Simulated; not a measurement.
# Work function of Mo(111): what the settings cost and change, part 2 of 2

How far do cutoff, k-mesh and smearing move the work function of Mo(111)?

Plane-wave DFT, PBE, built-in PAW.

So far, work function, upper face (eV): step 2 (run, setting cutoff 200 eV) 3.87; step 3 (run) 3.71; step 4 (slab) 3.71; step 5 (run) 3.71; step 7 (other k-mesh, other cutoff) 3.69.

### 8. Run

File input.yaml:

```yaml
crystal:
  lattice:
    - [4.4547727215, 0.0, 0.0]
    - [2.2273863607, 3.8579463449, 0.0]
    - [0.0, 0.0, 27.0932667397]
  atoms:
    - { symbol: Mo, position: [0.6666666667, 0.6666666667, 0.3321858559] }
    - { symbol: Mo, position: [0.0, 0.0, 0.3657486847] }
    - { symbol: Mo, position: [0.3333333333, 0.3333333333, 0.3993115135] }
    - { symbol: Mo, position: [0.6666666667, 0.6666666667, 0.4328743423] }
    - { symbol: Mo, position: [0.0, 0.0, 0.4664371712] }
    - { symbol: Mo, position: [0.3333333333, 0.3333333333, 0.5] }
    - { symbol: Mo, position: [0.6666666667, 0.6666666667, 0.5335628288] }
    - { symbol: Mo, position: [0.0, 0.0, 0.5671256577] }
    - { symbol: Mo, position: [0.3333333333, 0.3333333333, 0.6006884865] }
    - { symbol: Mo, position: [0.6666666667, 0.6666666667, 0.6342513153] }
    - { symbol: Mo, position: [0.0, 0.0, 0.6678141441] }
kpoints:
  mp_grid: { grid: [7, 7, 1] }
hamiltonian:
  xc: pbe
scf:
  occupations: { method: fermi_dirac, width: 0.1 }
  convergence: { dr2_threshold: 1.0e-09 }
efield:
  axis: 3
  dipole_correction: true
  ramp_position: 0.97
  ramp_width: 0.06
output:
  write_potential: true
  write_density: true
  volumetric_format: npy
```

On the command line:

```
> dft run input.yaml --threads 4 --pin off --max-ram 6144MiB --backend cpu --events-out ev --progress --plain --runs-dir out
```

Numbers of over 12 decimals in the logs are rounded to 6 here.

Log:

```text
[...]
Crystal: 11 atoms, lattice volume = 465.632 Å³
Basis set: ecut = 420 eV, 9133 PW (Γ)
Bands: 93, of which v1, the nominal top of the filled ones, is band 77 counted from 1 (76 counted from 0)
Symmetry: 6 space group operations
k-points: 8 of 49 (time reversal used)
[...]
k-point 0: bands = [... 73 lower, 4.2654, 4.2654, 4.5150, 4.9435, 5.6579, 5.9263, 6.6698, 6.6698, ... 12 higher]
  k-point 1: bands = [... 73 lower, 4.4838, 4.5060, 4.6563, 5.0696, 5.7219, 5.9200, 6.3638, 6.5390, ... 12 higher]
  k-point 2: bands = [... 73 lower, 4.9966, 5.0101, 5.2982, 5.3250, 5.5943, 5.7370, 5.9057, 6.2727, ... 12 higher]
  k-point 7: bands = [... 73 lower, 4.7879, 4.8116, 5.2184, 5.3194, 5.6267, 5.7072, 5.9760, 5.9865, ... 12 higher]
[key lines of the parts left out:]
SCF converged after 11 iterations
Free energy (F): -54509.187643 eV
Fermi energy:    5.470515 eV
Dipole field:    D = -0.000000 V/Å  (p = -0.000000 e·Å, saw-weighted, corrected)
Work function:   Φ+ = 3.7180 eV   Φ− = 3.7180 eV
```

Wall time 22 s (4 threads of Intel Xeon 6975P-C (Granite Rapids), shared host); peak memory 1.2 GiB.

The work function is 3.718 eV, +0.008 eV from the run “cutoff 420 eV”, at 0.46 times its CPU time.

### 9. Run

Changes to input.yaml since step 8:

```diff
@@ -18,3 +18,3 @@
 kpoints:
-  mp_grid: { grid: [7, 7, 1] }
+  mp_grid: { grid: [16, 16, 1] }
 hamiltonian:
```

Log:

```text
[...]
Crystal: 11 atoms, lattice volume = 465.632 Å³
Basis set: ecut = 420 eV, 9133 PW (Γ)
Bands: 93, of which v1, the nominal top of the filled ones, is band 77 counted from 1 (76 counted from 0)
Symmetry: 6 space group operations
k-points: 30 of 256 (time reversal used)
[...]
k-point 0: bands = [... 73 lower, 4.2670, 4.2670, 4.5165, 4.9441, 5.6582, 5.9280, 6.6707, 6.6707, ... 12 higher]
  k-point 1: bands = [... 73 lower, 4.3111, 4.3142, 4.5220, 4.9653, 5.6695, 5.9299, 6.6318, 6.6415, ... 12 higher]
  k-point 2: bands = [... 73 lower, 4.4372, 4.4496, 4.6017, 5.0375, 5.7063, 5.9273, 6.4498, 6.5676, ... 12 higher]
  k-point 29: bands = [... 73 lower, 4.8287, 4.8401, 5.1389, 5.2289, 5.7244, 5.7460, 5.9719, 6.0220, ... 12 higher]
[key lines of the parts left out:]
SCF converged after 11 iterations
Free energy (F): -54509.182594 eV
Fermi energy:    5.477318 eV
Dipole field:    D = -0.000000 V/Å  (p = -0.000000 e·Å, saw-weighted, corrected)
Work function:   Φ+ = 3.7103 eV   Φ− = 3.7103 eV
```

Run time: 61 s. Hardware: 4 threads; peak memory 2 GiB; 3.6 min of CPU time.

The work function is 3.710 eV, +0.000 eV from the run “cutoff 420 eV”, at 1.7 times its CPU time.

### 10. Run

Changes to input.yaml since step 9:

```diff
@@ -18,3 +18,3 @@
 kpoints:
-  mp_grid: { grid: [16, 16, 1] }
+  mp_grid: { grid: [11, 11, 1] }
 hamiltonian:
@@ -22,3 +22,3 @@
 scf:
-  occupations: { method: fermi_dirac, width: 0.1 }
+  occupations: { method: gaussian, width: 0.05 }
   convergence: { dr2_threshold: 1.0e-09 }
```

Log:

```text
[...]
Crystal: 11 atoms, lattice volume = 465.632 Å³
Basis set: ecut = 420 eV, 9133 PW (Γ)
Bands: 93, of which v1, the nominal top of the filled ones, is band 77 counted from 1 (76 counted from 0)
Symmetry: 6 space group operations
k-points: 16 of 121 (time reversal used)
[...]
k-point 0: bands = [... 73 lower, 4.2883, 4.2883, 4.5331, 4.9601, 5.6702, 5.9449, 6.6913, 6.6913, ... 12 higher]
  k-point 1: bands = [... 73 lower, 4.3829, 4.3830, 4.5572, 5.0069, 5.6951, 5.9472, 6.5915, 6.6318, ... 12 higher]
  k-point 2: bands = [... 73 lower, 4.6344, 4.6746, 4.8442, 5.1812, 5.7787, 5.9079, 6.1691, 6.4794, ... 12 higher]
  k-point 15: bands = [... 73 lower, 4.8852, 4.9045, 5.1337, 5.3059, 5.6796, 5.6893, 5.9510, 6.0805, ... 12 higher]
[key lines of the parts left out:]
SCF converged after 12 iterations
Free energy (F): -54509.022556 eV
Fermi energy:    5.479947 eV
Dipole field:    D = 0.000000 V/Å  (p = 0.000000 e·Å, saw-weighted, corrected)
Work function:   Φ+ = 3.6921 eV   Φ− = 3.6921 eV
```

It took 36 s on 4 threads; peak memory 1.5 GiB; 2 min of CPU time.

The work function is 3.692 eV, -0.018 eV from the run “cutoff 420 eV”, at 0.93 times its CPU time.

### 11. Slab

Changes to input.yaml since step 10:

```diff
@@ -22,3 +22,3 @@
 scf:
-  occupations: { method: gaussian, width: 0.05 }
+  occupations: { method: methfessel_paxton, width: 0.2 }
   convergence: { dr2_threshold: 1.0e-09 }
```

Log:

```text
[...]
Crystal: 11 atoms, lattice volume = 465.632 Å³
Basis set: ecut = 420 eV, 9133 PW (Γ)
Bands: 93, of which v1, the nominal top of the filled ones, is band 77 counted from 1 (76 counted from 0)
Symmetry: 6 space group operations
k-points: 16 of 121 (time reversal used)
[...]
k-point 0: bands = [... 73 lower, 4.2875, 4.2875, 4.5314, 4.9608, 5.6705, 5.9440, 6.6905, 6.6905, ... 12 higher]
  k-point 1: bands = [... 73 lower, 4.3821, 4.3821, 4.5557, 5.0074, 5.6953, 5.9463, 6.5900, 6.6309, ... 12 higher]
  k-point 2: bands = [... 73 lower, 4.6334, 4.6734, 4.8436, 5.1813, 5.7785, 5.9067, 6.1667, 6.4782, ... 12 higher]
  k-point 15: bands = [... 73 lower, 4.8845, 4.9040, 5.1329, 5.3047, 5.6786, 5.6883, 5.9495, 6.0784, ... 12 higher]
[key lines of the parts left out:]
SCF converged after 11 iterations
Free energy (F): -54509.013262 eV
Fermi energy:    5.489604 eV
Dipole field:    D = -0.000000 V/Å  (p = -0.000001 e·Å, saw-weighted, corrected)
Work function:   Φ+ = 3.6826 eV   Φ− = 3.6826 eV
```

Run time: 38 s. Hardware: 4 threads; peak memory 1.5 GiB.

The work function is 3.683 eV, -0.028 eV from the run “cutoff 420 eV”, at 1.0 times its CPU time.

### 12. Run

Changes to input.yaml since step 11:

```diff
@@ -22,3 +22,3 @@
 scf:
-  occupations: { method: methfessel_paxton, width: 0.2 }
+  occupations: { method: fermi_dirac, width: 0.3 }
   convergence: { dr2_threshold: 1.0e-09 }
```

Log:

```text
band count auto-derived: 105 (N_el = 154.0; filled up to band 77; 93 by the electrons, moments and atoms)
[...]
Crystal: 11 atoms, lattice volume = 465.632 Å³
Basis set: ecut = 420 eV, 9133 PW (Γ)
Bands: 105, of which v1, the nominal top of the filled ones, is band 77 counted from 1 (76 counted from 0)
Symmetry: 6 space group operations
[...]
k-point 0: bands = [... 73 lower, 4.1798, 4.1798, 4.4626, 4.8881, 5.6213, 5.8698, 6.5969, 6.5969, ... 24 higher]
  k-point 1: bands = [... 73 lower, 4.2721, 4.2802, 4.4812, 4.9339, 5.6446, 5.8726, 6.5089, 6.5421, ... 24 higher]
  k-point 2: bands = [... 73 lower, 4.5391, 4.5680, 4.7552, 5.1053, 5.7233, 5.8341, 6.1007, 6.3988, ... 24 higher]
  k-point 15: bands = [... 73 lower, 4.7846, 4.8027, 5.0427, 5.2086, 5.5909, 5.6070, 5.8838, 6.0099, ... 24 higher]
[key lines of the parts left out:]
SCF converged after 10 iterations
Free energy (F): -54510.572793 eV
Fermi energy:    5.391546 eV
Dipole field:    D = 0.000000 V/Å  (p = 0.000001 e·Å, saw-weighted, corrected)
Work function:   Φ+ = 3.8564 eV   Φ− = 3.8564 eV
```

Elapsed: 42 s, on 4 threads; peak memory 1.7 GiB.

The work function is 3.856 eV, +0.146 eV from the run “cutoff 420 eV”, at 1.1 times its CPU time.

### 13. Slab

Changes to input.yaml since step 12:

```diff
@@ -22,3 +22,3 @@
 scf:
-  occupations: { method: fermi_dirac, width: 0.3 }
+  occupations: { method: cold, width: 0.1 }
   convergence: { dr2_threshold: 1.0e-09 }
```

Log:

```text
[...]
Crystal: 11 atoms, lattice volume = 465.632 Å³
Basis set: ecut = 420 eV, 9133 PW (Γ)
Bands: 93, of which v1, the nominal top of the filled ones, is band 77 counted from 1 (76 counted from 0)
Symmetry: 6 space group operations
k-points: 16 of 121 (time reversal used)
[...]
k-point 0: bands = [... 73 lower, 4.2852, 4.2852, 4.5313, 4.9587, 5.6689, 5.9431, 6.6891, 6.6891, ... 12 higher]
  k-point 1: bands = [... 73 lower, 4.3798, 4.3802, 4.5552, 5.0054, 5.6938, 5.9454, 6.5893, 6.6297, ... 12 higher]
  k-point 2: bands = [... 73 lower, 4.6319, 4.6718, 4.8418, 5.1795, 5.7772, 5.9060, 6.1669, 6.4774, ... 12 higher]
  k-point 15: bands = [... 73 lower, 4.8823, 4.9015, 5.1314, 5.3033, 5.6771, 5.6870, 5.9489, 6.0782, ... 12 higher]
[key lines of the parts left out:]
SCF converged after 11 iterations
Free energy (F): -54509.013075 eV
Fermi energy:    5.479530 eV
Dipole field:    D = -0.000000 V/Å  (p = -0.000000 e·Å, saw-weighted, corrected)
Work function:   Φ+ = 3.6944 eV   Φ− = 3.6944 eV
```

Elapsed: 38 s, on 4 threads; peak memory 1.5 GiB; 2.2 min of CPU time.

The work function is 3.694 eV, -0.016 eV from the run “cutoff 420 eV”, at 1.0 times its CPU time.

### 14. Comparing the runs

Times are for 4 threads of Intel Xeon 6975P-C (Granite Rapids), shared host. Results by setting:

```tsv
no.	setting	work function, upper face (eV)	time	memory (GiB)
1	cutoff 200 eV	3.867	6.3 s	0.75
2	cutoff 300 eV	3.713	16 s	1.1
3	cutoff 420 eV	3.710	39 s	1.5
4	cutoff 600 eV	3.710	63 s	2.4
5	mesh 4x4	3.687	13 s	0.96
6	mesh 7x7	3.718	22 s	1.2
7	mesh 16x16	3.710	61 s	2.0
8	Gaussian smearing 0.05 eV	3.692	36 s	1.5
9	methfessel_paxton smearing 0.2 eV	3.683	38 s	1.5
10	fermi_dirac smearing 0.3 eV	3.856	42 s	1.7
11	cold smearing 0.1 eV	3.694	38 s	1.5
```

### 15. Varying the input

An input spoilt on purpose, to show how the run answers: it repeats the earlier run “cutoff 200 eV” with efield.ramp_width from 0.06 to 0.9, and scf.max_iter set to 50; its output block differs too.

Changes to input.yaml since step 13:

```diff
@@ -22,4 +22,5 @@
 scf:
-  occupations: { method: cold, width: 0.1 }
+  occupations: { method: fermi_dirac, width: 0.1 }
   convergence: { dr2_threshold: 1.0e-09 }
+  max_iter: 50
 efield:
@@ -28,3 +29,5 @@
   ramp_position: 0.97
-  ramp_width: 0.06
+  ramp_width: 0.9
+basis:
+  ecutwfc: "200 eV"
 output:
```

Log:

```text
Warning: basis.ecutwfc = 200 eV is below the records' recommended 420 eV, and the density's cutoff is lower with it unless basis.ecutrho_ratio is high enough to keep the records' density cutoff: compare with a run at a higher cutoff
Engine: dft, x86_64-unknown-linux-gnu
Pseudopotentials: kind: paw
Pseudopotential: Mo, paw, valence charge 14, recommended cutoff 420 eV (normal), Mo.paw
Functional definition: PBE
  parameter kappa = 0.804
  parameter beta = 0.066725
  exchange = pbe_x(kappa = kappa, mu = beta*pi^2/3)
  correlation = pbe_c(beta = beta)
Crystal: 11 atoms, lattice volume = 465.632 Å³
Basis set: ecut = 200 eV, 2991 PW (Γ)
Bands: 93, of which v1, the nominal top of the filled ones, is band 77 counted from 1 (76 counted from 0)
Symmetry: 6 space group operations
k-points: 16 of 121 (time reversal used)
Non-local potential: Mo, projectors of the file, l = 0: 3, l = 1: 2, l = 2: 2, l = 3: 1
PAW form: soft (Blöchl's): semilocal exchange-correlation on the pseudo side does not see the compensation charge
PAW one-centre angular grid: Mo, 590 points (default); XC on 64 Gauss nodes
Initial density: superposition of atomic densities (neutral atoms: chi_scale 0, normalization atom), corrected by the library's trained network
Initial wavefunctions: pseudopotential atomic-orbital guess
Functional: x = pbe(κ = 0.804, μ = 0.219515), c = pbe(β = 0.066725)
Error: efield: ion 0 (Mo) at fractional coordinate 0.3322 along the field axis lies inside the sawtooth ramp with 2 of the planes that the density is read on at each end, [0.9540, 0.8860] — the ramp must sit in vacuum (an ion there feels the fictitious reversed slope); set or move the ramp (efield.ramp_position / ramp_width) or move the geometry
```

Elapsed: 0.39 s, on 4 threads; peak memory 0.35 GiB.

The program refused the input before any cycle.

The program's message: “Error: efield: ion 0 (Mo) at fractional coordinate 0.3322 along the field axis lies inside the sawtooth ramp with 2 of the planes that the density is read on at each end, [0.9540, 0.8860] — the ramp m …”

The fault put into the input: a ramp so wide that it reaches the atoms.

### 16. Results

| Quantity | Value |
| --- | --- |
| work function, cutoff 200 eV | 3.867 eV |
| work function, cutoff 420 eV | 3.710 eV |
| work function, cutoff 600 eV | 3.710 eV |
| work function, methfessel_paxton smearing 0.2 eV | 3.683 eV |

What this shows: The run at the highest cutoff gives 3.71 eV, and the settings tried spread the value from 3.68 to 3.87 eV. Against 600 eV, a cutoff of 200 eV is off by +0.156 eV. Against 600 eV, a cutoff of 420 eV is off by +0.000 eV. Against the finest mesh, 16 points along a, the coarser ones are off by -0.02 (4) and +0.01 (7) eV. The smearing schemes and widths spread it over 0.17 eV. The ladder's slabs use the tabulated experimental lattice constant (two decimals; a low-temperature value for the alkali metals). This open face is not relaxed here, and relaxation moves such faces by up to a few tenths of an eV. In 1 run of the series (cutoff 200 eV) the program warns that electrons reach the sawtooth's ramp, which makes dipole and work function less sure.

Comparison with the measured values:

```
                                               quantity  measured    cutoff 600 eV
work function (clean (111) face, a compiled value) (eV)      4.52  3.71 (-0.81 eV)
```

Measured values from arxiv:1902.07811 (2019).

How well it matches: The work function is off by -0.81 eV: a clear miss. The grades are ours: good and fair within 3 and 7 % for the work function. No cell relaxation is part of this session.

[Logs are printed without paths, hosts, clocks, repeated set-up lines and the standing remarks that a program may print on its own settings, such as how far it seeks lower states.]

[Hosts, paths, dates, database ids (printed as entryN), source tags and the programs' standing remarks are cut or masked in the printed files.]

[Maps of the electrostatic potential energy from the program leave out the sawtooth potential of an applied field or a dipole correction, so their vacuum need not be flat; planar profiles and work functions include it.]
